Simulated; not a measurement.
# The substitutional impurity F_O in In2O3 (R-3c) at charge 0, part 2 of 2

One charge state (0) of a substitutional impurity in In2O3 (R-3c), run in a cell of 80 host atoms with 1 O taken out and 1 F put in.

Plane-wave PAW DFT, r2SCAN; relaxation and single points of a defect supercell.

So far: The structure; Geometry, r2SCAN.

### 3. Single point on the relaxed structure

Level of this step: plane-wave PAW DFT, r2SCAN; single point of a neutral defect supercell on the structure relaxed with r2SCAN; PAW set soft_1.

Defect states can disperse in a cell of this size, so the energy is taken again at a 2×2×2 shifted mesh, on the relaxed structure. This run also reports how far each state near the gap is spread, and the spin density at the nuclei.

The sampling is now a 2×2×2 shifted mesh.

q0_M1.point/input.yaml reads:

```yaml
crystal:
  checkpoint: "../q0_M1.relax.run"
  host: checkpoint
basis:
  ecutwfc: 500
  xc_grid: 2
hamiltonian:
  xc: r2scan
  pseudopotentials: { kind: paw, paw: { folder: soft_1 } }
kpoints:
  mp_grid: { grid: [2, 2, 2], shift: [0.5, 0.5, 0.5] }
magnetization:
  spin_polarized: true
  initial_magnetization: 1
  spin_locking: { lock_magnetization: hard }
scf:
  occupations: { method: fermi_dirac, width: 0.01 }
  max_iter: 80
output:
  forces: true
  eigenvalues: true
  charged_corrections:
    epsilon: [5.22, 5.22, 4.98]
    static_epsilon: [12.14, 12.14, 15.15]
    defect_position: [0.523294, 0.375, 0.726706]
  eigenstates: { localisation: true }
  populations: true
  efg: {}
checkpoint:
  read: "../q0_M1.relax.run"
  write: "../q0_M1.point.run"
  compress: false
  write_wavefunctions: false
  write_every: 100000
```

Command:

```console
> dft run input.yaml --threads 4 --pin off --max-ram 15073MiB --backend cpu --events-out ev --progress --plain --runs-dir out
```

Numbers of over 12 decimals in the logs are rounded to 6 here.

The program printed:

```text
[...]
crystal.checkpoint: the structure is that of <dir>, a `relax` run, at its step 4: its result, under r2scan at a charge of 0 e; 80 atoms read, 0 with a starting moment; crystal.structure_sha256 for this input is
In: output.efg is read without spin–orbit coupling, which moves field gradients at and beside such atoms by some per cent and up to a factor of two; PAW files take it under magnetization.noncollinear and magnetization.spin_orbit
[...]
Crystal: 80 atoms, lattice volume = 1020.616 Å³
Basis set: ecut = 500 eV, 25859 PW (Γ), exchange–correlation on 180×180×180 points (8 copies of the dense FFT grid, shifted against one another)
Bands: 433, of which v1, the nominal top of the filled ones, is band 353 counted from 1 (352 counted from 0)
Symmetry: 1 space group operations
[...]
k-points: 4 of 8 (time reversal used)
[...]
Stability of the state it starts from, as read at its close in the collinear treatment: not read, because the mixer in use, unlike msr1, does not test its closes by its own steps (another_mixer); its run was given moments
Starting moments: Σ|m| = 1 μB on 80 of 80 sites; this step starts from the density that it was given
[...]
SCF iter   8: F=-207134.588766 eV  HF=-207134.588766 eV  |F-HF|=2.64e-8  |Δ(HF+E_count)|=   8.92e-8  Δρ=1.00e-6 (↑1.00e-6 ↓8.98e-7)  dr2=2.52e-8  dr2_τ=3.05e-10  dr2_m=4.03e-10  M=1.000 μB ∫|m|=1.054 μB  ethr=1.42e-11  ⟨swp⟩=4.5  Hψ=9937  notcnv=0
SCF 1 converged in 8 iterations: F = -207134.588766 eV  dr2 = 2.52e-8
[...]
this state was not tested for a lower state beside it, because the mixer in use, unlike msr1, does not test its closes by its own steps (another_mixer; see scf.mixing.algorithm and scf.lower_state_search)
SCF converged after 8 iterations
Magnetization: 1.0000 μB (353.0000 up, 352.0000 down)
Absolute magnetization: 1.0291 μB (∫|ρ↑−ρ↓|, with the PAW one-centre terms)
[...]
Per-site moments (μB) at R_I (Å): [(0.00335071, 0.877142), (0.00368968, 0.877264), (0.00378242, 0.874705), [... 77 left out ...]
Free energy (F): -207134.588766 eV
[...]
Internal energy: -207134.588766 eV  (E = F + TS)
E sigma→0 (E₀):  -207134.588766 eV
Fermi energy:    11.171493 (↑ 11.942284, ↓ 9.581241) eV
[...]
--- Forces (eV/Å), atoms counted from 1 ---
  atom   1  In    -0.00051101     0.00214166    -0.00594599
  atom   2  In     0.00509838    -0.00698912     0.00299416
  [... 3 atoms left out ...]
  atom   6  O     -0.00312160    -0.00142102    -0.00295868
  [... 4 atoms left out ...]
  atom  11  In     0.00821995     0.00978521     0.01300017
  atom  12  In     0.00424936     0.01359454    -0.00887026
  [... 5 atoms left out ...]
  atom  18  O      0.01550861     0.01289459    -0.00610664
  [... 18 atoms left out ...]
  atom  37  O      0.00156698    -0.00400911    -0.00436694
  atom  38  O      0.00116817     0.02173902     0.00817957
  [... 14 atoms left out ...]
  atom  53  In    -0.01814114    -0.00146048     0.01219218
  [... 1 atom left out ...]
  atom  55  F     -0.00257344    -0.00926331     0.00273575
  [... 4 atoms left out ...]
  atom  60  O      0.02329484    -0.01932189     0.00914469
  [... 13 atoms left out ...]
  atom  74  In     0.00641660    -0.01744359    -0.00675756
  [... 6 atoms left out ...]
  max |Σ_I F_I| component: 5.04e-4 eV/Å
--- PAW observables at the nuclei: V_zz in 10²¹ V/m², potentials from the cell's mean, atoms counted from 1 ---
  [... 10 lines on atoms farther from the defect left out ...]
  atom   6  O  V_zz =    -4.059960   η = 0.3444   by run symmetry: allowed
            electrostatic potential = -627.365958 V   contact ρ = 2156.814355 e/Å³   contact ρ_s (e/Å³): all electrons +0.463141, valence +0.454771
  [... 8 lines on atoms farther from the defect left out ...]
  atom  11  In V_zz =    +9.542993   η = 0.2223   by run symmetry: allowed
[...]
atom  12  In V_zz =    +9.565633   η = 0.2204   by run symmetry: allowed
[...]
atom  18  O  V_zz =    -4.727794   η = 0.4722   by run symmetry: allowed
[...]
atom  37  O  V_zz =    -4.062603   η = 0.3444   by run symmetry: allowed
[...]
atom  38  O  V_zz =    -4.732289   η = 0.4729   by run symmetry: allowed
[...]
atom  53  In V_zz =   +10.680138   η = 0.4723   by run symmetry: allowed
[...]
atom  55  F  V_zz =    -4.587135   η = 0.8911   by run symmetry: allowed
[...]
atom  60  O  V_zz =    -4.392168   η = 0.7058   by run symmetry: allowed
[...]
atom  74  In V_zz =   +10.675708   η = 0.4728   by run symmetry: allowed
[...]
--- Band table (eV; the first three rows and the last of 8) ---
[...]
[... further k-points left out ...]
--- Löwdin populations: 80 sites ---
  site symbol       q [e]    m [muB]
     0     In     11.7529     0.0163
     1     In     11.7522     0.0174
  [... 3 atoms left out ...]
     5      O      6.7816     0.0100
  [... 4 atoms left out ...]
    10     In     11.7476     0.0218
    11     In     11.7476     0.0217
  [... 5 atoms left out ...]
    17      O      6.7809     0.0100
  [... 18 atoms left out ...]
    36      O      6.7816     0.0100
    37      O      6.7809     0.0100
  [... 14 atoms left out ...]
    52     In     11.7287     0.0217
  [... 1 atom left out ...]
    54      F      7.4779     0.0038
  [... 4 atoms left out ...]
    59      O      6.7844     0.0099
  [... 13 atoms left out ...]
    73     In     11.7287     0.0216
  [... 6 atoms left out ...]
  spilling = 0.003653 (of n_electrons = 705.000000)
```

Run time: 9.7 min. Hardware: 4 threads of Arm Neoverse V2, shared host; peak memory 11 GiB; 35 min of CPU time.

Reading the cycles: dr2 is the Hartree energy of the density residual (eV), the measure of convergence; HF is the Harris–Foulkes estimate of the energy, which meets the free energy F at convergence.

Under r2SCAN at a 2×2×2 shifted mesh the largest force component on this structure is 0.03 eV/Å.

States next to the filling edge at the first k-point, on the run's own zero (eigenstates.tsv). The participation number counts the atoms that a state is spread over, of 80; bands count from 0.

```csv
spin,band,energy (eV),occupation,participation,largest share on,share
down,346,8.399,1.00,43.4,O60,0.05
down,347,8.412,1.00,45.1,O58,0.04
down,348,8.424,1.00,40.1,O25,0.05
down,349,8.452,1.00,45.2,O40,0.04
down,350,8.455,1.00,32.5,O30,0.06
down,351,8.463,1.00,35.9,O10,0.05
down,352,10.683,0.00,79.6,In11,0.02
down,353,12.508,0.00,79.1,In11,0.02
down,354,13.751,0.00,47.9,In11,0.06
down,355,13.778,0.00,59.1,In53,0.04
down,356,13.793,0.00,64.6,In74,0.03
up,347,8.395,1.00,44.3,O58,0.04
up,348,8.406,1.00,40.0,O25,0.05
up,349,8.433,1.00,44.6,O40,0.04
up,350,8.437,1.00,32.4,O30,0.06
up,351,8.445,1.00,36.2,O10,0.05
up,352,10.647,1.00,79.5,In11,0.02
up,353,12.474,0.00,79.0,In11,0.02
up,354,13.713,0.00,47.5,In11,0.06
up,355,13.741,0.00,58.5,In53,0.04
up,356,13.756,0.00,64.3,In74,0.03
up,357,13.973,0.00,66.3,In21,0.03
```

Valence electrons by atom (Löwdin), nearest atoms first, with the excess over far atoms of the same element, which can also hold differences between inequivalent host sites (the log counts sites from 0):

```csv
atom,distance from the centre (Å),electrons,excess
F55,0.10,7.478,-
In53,2.27,11.729,-0.024
In74,2.28,11.729,-0.024
In11,2.36,11.748,-0.005
In12,2.37,11.748,-0.005
O6,2.77,6.782,-0.004
O37,2.78,6.782,-0.004
O18,2.91,6.781,-0.005
```

The atoms' spheres hold 0.51 of the 1 μB, none over 0.01 μB.

Isotropic hyperfine couplings from the contact spin densities (Fermi contact term with core polarisation, no dipolar part), the largest:

```csv
atom,isotope,distance from the centre (Å),contact spin density (e/Å³),A (MHz)
In11,115In,2.36,3.22,470.4
In12,115In,2.37,3.21,469.0
In53,115In,2.27,3.12,455.3
In74,115In,2.28,3.11,453.9
In54,115In,4.47,2.64,385.5
In73,115In,4.48,2.64,385.0
In3,115In,4.75,2.63,384.2
In32,115In,4.86,2.63,383.9
In24,115In,4.76,2.63,383.8
In31,115In,4.86,2.63,383.4
```

### 4. Outcome

* charge: 0
* total moment: 1.00 μB, locked in the input
* energy gained in the first finished relaxation of this state as set up: 1.98 eV, from the randomly displaced start
* largest displacement from the ideal sites: 0.15 Å
* neighbours of F55: In 2.23, In 2.23, In 2.44, In 2.44, O 2.86, O 2.86 Å
* move of F55 off its site: 0.10 Å
* states at the filling edge: highest filled above lowest empty

**Reading.** At charge 0 the cell relaxes by 1.98 eV from its start (a figure that depends in part on that start) in its first finished relaxation; after the last one (r2SCAN) atoms stand up to 0.15 Å from the ideal sites. The energy fell by 1.981 eV from the randomly displaced start; against the sites as typed, In53 ends farthest off, by 0.15 Å, once the mean shift is taken out. Under r2SCAN at a 2×2×2 shifted mesh, the highest filled level lies above the lowest empty one, over k-points or spin channels, under a smearing of 0.01 eV. Under r2SCAN the spin or a carrier reads as spread out; as far as it is, those hyperfine couplings shrink as the cell grows and aren't those of a centre alone. Keep in mind: r2SCAN makes the gap too small and tends to spread out bound carriers; spin–orbit coupling, which can matter with heavy atoms, is left out.

[Logs are printed without paths, hosts, clocks, repeated set-up lines and the standing remarks that a program may print on its own settings, such as how far it seeks lower states.]

[Hosts, paths, dates, database ids (printed as entryN), source tags and the programs' standing remarks are cut or masked in the printed files.]

[A defect's name tells the site on which it was built; relaxed atoms can leave that site.]

[For some hosts the program warned that the k-mesh of the response run may be too coarse for force constants and the static dielectric constant; such warnings are not shown here.]
